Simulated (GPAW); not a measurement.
Planning a run of GPAW 26.7.0 on NaYS2 (R-3m). The input:

```python
import json
import numpy as np
from gpaw.mpi import world
from gpaw import GPAW
from gpaw.spinorbit import soc_eigenstates

path = [[0.000000, 0.000000, 0.000000],
    [0.062500, 0.062500, 0.062500],
    [0.125000, 0.125000, 0.125000],
    [0.187500, 0.187500, 0.187500],
    [0.250000, 0.250000, 0.250000],
    [0.312500, 0.312500, 0.312500],
    [0.375000, 0.375000, 0.375000],
    [0.437500, 0.437500, 0.437500],
    [0.500000, 0.500000, 0.500000],
    [0.539183, 0.460817, 0.500000],
    [0.578366, 0.421634, 0.500000],
    [0.617549, 0.382451, 0.500000],
    [0.656732, 0.343268, 0.500000],
    [0.695915, 0.304085, 0.500000],
    [0.735098, 0.264902, 0.500000],
    [0.774281, 0.225719, 0.500000],
    [0.813464, 0.186536, 0.500000],
    [0.500000, -0.186536, 0.186536],
    [0.500000, -0.163219, 0.163219],
    [0.500000, -0.139902, 0.139902],
    [0.500000, -0.116585, 0.116585],
    [0.500000, -0.093268, 0.093268],
    [0.500000, -0.069951, 0.069951],
    [0.500000, -0.046634, 0.046634],
    [0.500000, -0.023317, 0.023317],
    [0.500000, 0.000000, 0.000000],
    [0.437500, 0.000000, 0.000000],
    [0.375000, 0.000000, 0.000000],
    [0.312500, 0.000000, 0.000000],
    [0.250000, 0.000000, 0.000000],
    [0.187500, 0.000000, 0.000000],
    [0.125000, 0.000000, 0.000000],
    [0.062500, 0.000000, 0.000000],
    [0.000000, 0.000000, 0.000000],
    [0.042909, -0.042909, 0.000000],
    [0.085817, -0.085817, 0.000000],
    [0.128726, -0.128726, 0.000000],
    [0.171634, -0.171634, 0.000000],
    [0.214543, -0.214543, 0.000000],
    [0.257451, -0.257451, 0.000000],
    [0.300360, -0.300360, 0.000000],
    [0.343268, -0.343268, -0.000000],
    [0.656732, 0.000000, 0.343268],
    [0.637140, 0.000000, 0.362860],
    [0.617549, 0.000000, 0.382451],
    [0.597957, 0.000000, 0.402043],
    [0.578366, 0.000000, 0.421634],
    [0.558774, 0.000000, 0.441226],
    [0.539183, 0.000000, 0.460817],
    [0.519591, 0.000000, 0.480409],
    [0.500000, 0.000000, 0.500000],
    [0.437500, 0.000000, 0.437500],
    [0.375000, 0.000000, 0.375000],
    [0.312500, 0.000000, 0.312500],
    [0.250000, 0.000000, 0.250000],
    [0.187500, 0.000000, 0.187500],
    [0.125000, 0.000000, 0.125000],
    [0.062500, 0.000000, 0.062500],
    [0.000000, 0.000000, 0.000000]]
calc = GPAW('gs.gpw').fixed_density(kpts=path,
    symmetry='off',
    nbands=25,
    convergence={'bands': 21},
    txt='bands.txt')
res = {}
kpts = calc.get_ibz_k_points()
res['kpts'] = kpts
res['eigenvalues'] = [calc.get_eigenvalues(kpt=k) for k in range(len(kpts))]
res['n_electrons'] = calc.get_number_of_electrons()
res['soc'] = soc_eigenstates(calc).eigenvalues()

if world.rank == 0:
    with open('result.json', 'w') as f:
        json.dump(res, f, default=lambda x: x.tolist())
```

```sh
mpirun -n 4 gpaw python run.py
```

Q: Estimate wall time and host memory on 4 MPI ranks of Arm Neoverse V1, shared host.

It took 31 s; on shared hardware allow 15 s to 61 s. Peak host memory was 1.1 GiB.

[Paths, hosts, dates, memory and timing lines, banners, echoed tables and standing remarks are left out of the program output.]

[Logs are printed without paths, hosts, clocks, repeated set-up lines and the standing remarks that a program may print on its own settings, such as how far it seeks lower states.]

[Runs of the session that timed out or met a known fault of the program may be left out.]

[Hosts, paths, dates, database ids (printed as entryN), source tags and the programs' standing remarks are cut or masked in the printed files.]
